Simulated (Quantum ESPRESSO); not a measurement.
# Energy-loss spectra of BaS at finite momentum, part 2 of 2

What would EELS show for BaS at finite q?

Quantum ESPRESSO 7.5; DFT, PBE, plane waves with norm-conserving potentials (PseudoDojo), scalar-relativistic, Liouville-Lanczos linear response at finite momentum transfer.

So far. Step 2 (Ground state): There is a gap, 2.15 eV on this mesh (points off the mesh can give less).

## 4. Loss function, TDDFT (continued)

|q| = 0.30 Å⁻¹. The momentum lies along (1.00, 0.00, 0.00); sum at mesh points, not converged in k. Loss function −Im 1/ε(q,E), q = 0.30 Å⁻¹ against energy loss; read off at these points:

| energy loss (eV) | loss function −Im 1/ε(q,E), q = 0.30 Å⁻¹ |
| --- | --- |
| 0.0 | 0 |
| 1.0 | 0.00230 |
| 2.0 | 0.00492 |
| 3.0 | 0.00837 |
| 4.0 | 0.0138 |
| 5.0 | 0.0260 |
| 6.0 | 0.100 |
| 7.0 | 0.265 |
| 8.0 | 0.340 |
| 9.0 | 0.419 |
| 10.0 | 0.518 |
| 11.0 | 0.625 |
| 12.0 | 0.699 |
| 12.5 | 0.709 |
| 13.0 | 0.698 |
| 14.0 | 0.636 |
| 15.0 | 0.562 |
| 16.0 | 0.510 |
| 17.0 | 0.494 |
| 18.0 | 0.519 |
| 19.0 | 0.594 |
| 20.0 | 0.731 |
| 21.0 | 0.932 |
| 22.0 | 1.15 |
| 23.0 | 1.31 |
| 23.8 | 1.34 |
| 24.0 | 1.34 |
| 25.0 | 1.31 |
| 26.0 | 1.26 |
| 27.0 | 1.18 |
| 28.0 | 1.06 |
| 29.0 | 0.873 |
| 30.0 | 0.681 |
| 31.0 | 0.522 |
| 32.0 | 0.408 |
| 33.0 | 0.331 |
| 34.0 | 0.280 |
| 35.0 | 0.244 |
| 36.0 | 0.214 |
| 37.0 | 0.184 |
| 38.0 | 0.155 |
| 39.0 | 0.130 |
| 40.0 | 0.110 |

The most distinct maxima of the loss function −Im 1/ε(q,E), q = 0.30 Å⁻¹ lie at 12.5 and 23.8 eV, the highest at 23.8 eV.

## 5. Loss function, RPA

At finite momentum transfer the loss function −Im 1/ε shows plasmons and single-particle transitions.

eels.in reads:

```
&lr_input
  prefix = 'x'
  outdir = './tmp'
  restart = .false.
/
&lr_control
  calculator = 'lanczos'
  itermax = 300
  q1 = 0.21565
  q2 = 0.0
  q3 = 0.0
  approximation = 'RPA_with_CLFE'
  pseudo_hermitian = .true.
/
```

spectrum.in reads:

```
&lr_input
  prefix = 'x'
  outdir = './tmp'
  eels = .true.
  itermax0 = 300
  itermax = 20000
  extrapolation = 'osc'
  epsil = 0.02205
  units = 1
  start = 0.0
  end = 40
  increment = 0.08
/
```

Launch:

```sh
mpirun -n 4 turbo_eels.x -nk 4 -in eels.in
turbo_spectrum.x -in spectrum.in
```

The log of the run:

```text
[banner, memory and clock lines left out]

     IMPORTANT: XC functional enforced from input :
     Exchange-correlation= PBE
                           (   1   4   3   4   0   0   0)
     Any further DFT definition will be discarded

     G-vector sticks info

     I. Timrov, N. Vast, R. Gebauer, and S. Baroni,
     Electron energy loss and inelastic x-ray scattering cross sections
     from time-dependent density-functional perturbation theory
     Phys. Rev. B 88, 064301 (2013); ibid. 91, 139901 (2015).

     I. Timrov, N. Vast, R. Gebauer, and S. Baroni,
[...]
Lanczos iteration:    299
     alpha(00000299)=  0.000000
     beta (00000299)= 35.497636
     gamma(00000299)= 35.497636
     z1=       1  0.000000000000000E+00  0.000000000000000E+00

     Lanczos iteration:    300
     alpha(00000300)=  0.000000
     beta (00000300)= 35.805372
     gamma(00000300)= 35.805372
     z1=       1 -0.538581964152147E-02  0.207206884689627E-13
     End of Lanczos iterations

     Finished linear response calculation...

                                        0.00s GPU  (     150 calls)
                                        0.00s GPU  (    1800 calls)

     US routines

     EELS routines
                                        0.00s GPU  (     150 calls)
```

Wall time 1.7 min (4 MPI ranks of Arm Neoverse V2, shared host); peak memory 0.15 GiB.

Read-outs, printed or worked out from the files:

```
f-sum rule violated by : 12.92 %
```

|q| = 0.30 Å⁻¹. The momentum lies along (1.00, 0.00, 0.00); sum at mesh points, not converged in k. The loss function −Im 1/ε(q,E), q = 0.30 Å⁻¹ by energy loss; read off at these points:

| energy loss (eV) | loss function −Im 1/ε(q,E), q = 0.30 Å⁻¹ |
| --- | --- |
| 0.0 | 0 |
| 1.0 | 0.00222 |
| 2.0 | 0.00474 |
| 3.0 | 0.00804 |
| 4.0 | 0.0132 |
| 5.0 | 0.0246 |
| 6.0 | 0.0896 |
| 7.0 | 0.252 |
| 8.0 | 0.326 |
| 9.0 | 0.405 |
| 10.0 | 0.506 |
| 11.0 | 0.621 |
| 12.0 | 0.705 |
| 12.6 | 0.719 |
| 13.0 | 0.710 |
| 14.0 | 0.645 |
| 15.0 | 0.564 |
| 16.0 | 0.506 |
| 17.0 | 0.485 |
| 18.0 | 0.504 |
| 19.0 | 0.571 |
| 20.0 | 0.696 |
| 21.0 | 0.873 |
| 22.0 | 1.05 |
| 23.0 | 1.15 |
| 23.4 | 1.16 |
| 24.0 | 1.15 |
| 25.0 | 1.10 |
| 26.0 | 1.06 |
| 27.0 | 1.04 |
| 28.0 | 0.994 |
| 29.0 | 0.894 |
| 30.0 | 0.745 |
| 31.0 | 0.593 |
| 32.0 | 0.471 |
| 33.0 | 0.385 |
| 34.0 | 0.329 |
| 35.0 | 0.290 |
| 36.0 | 0.260 |
| 37.0 | 0.229 |
| 38.0 | 0.196 |
| 39.0 | 0.163 |
| 40.0 | 0.136 |

The most distinct maxima of the loss function −Im 1/ε(q,E), q = 0.30 Å⁻¹ lie at 12.6 and 23.4 eV, the highest at 23.4 eV.

## 6. Outcome

```json
{"centre of weight of the strongest loss peak in the window (loss function, TDDFT, q = 0.30 per Å)": "24.8 eV"}
```

**Reading.** At q = 0.30 Å⁻¹ the loss function has distinct maxima near 12.5 eV and 23.9 eV. Heights and fine structure depend on the k-mesh and the broadening typed, and on the length of the Lanczos chain. Spin-orbit coupling is left out although heavy atoms are present. The window ends at 40 eV, and stronger loss can lie above it. Excitons are missing, and the PBE gap shifts the onset of loss.

[Machine, clock, banner and «Message from routine» lines are left out of the logs.]

[Logs are printed without paths, hosts, clocks, repeated set-up lines and the standing remarks that a program may print on its own settings, such as how far it seeks lower states.]

[Hosts, paths, dates, database ids (printed as entryN), source tags and the programs' standing remarks are cut or masked in the printed files.]
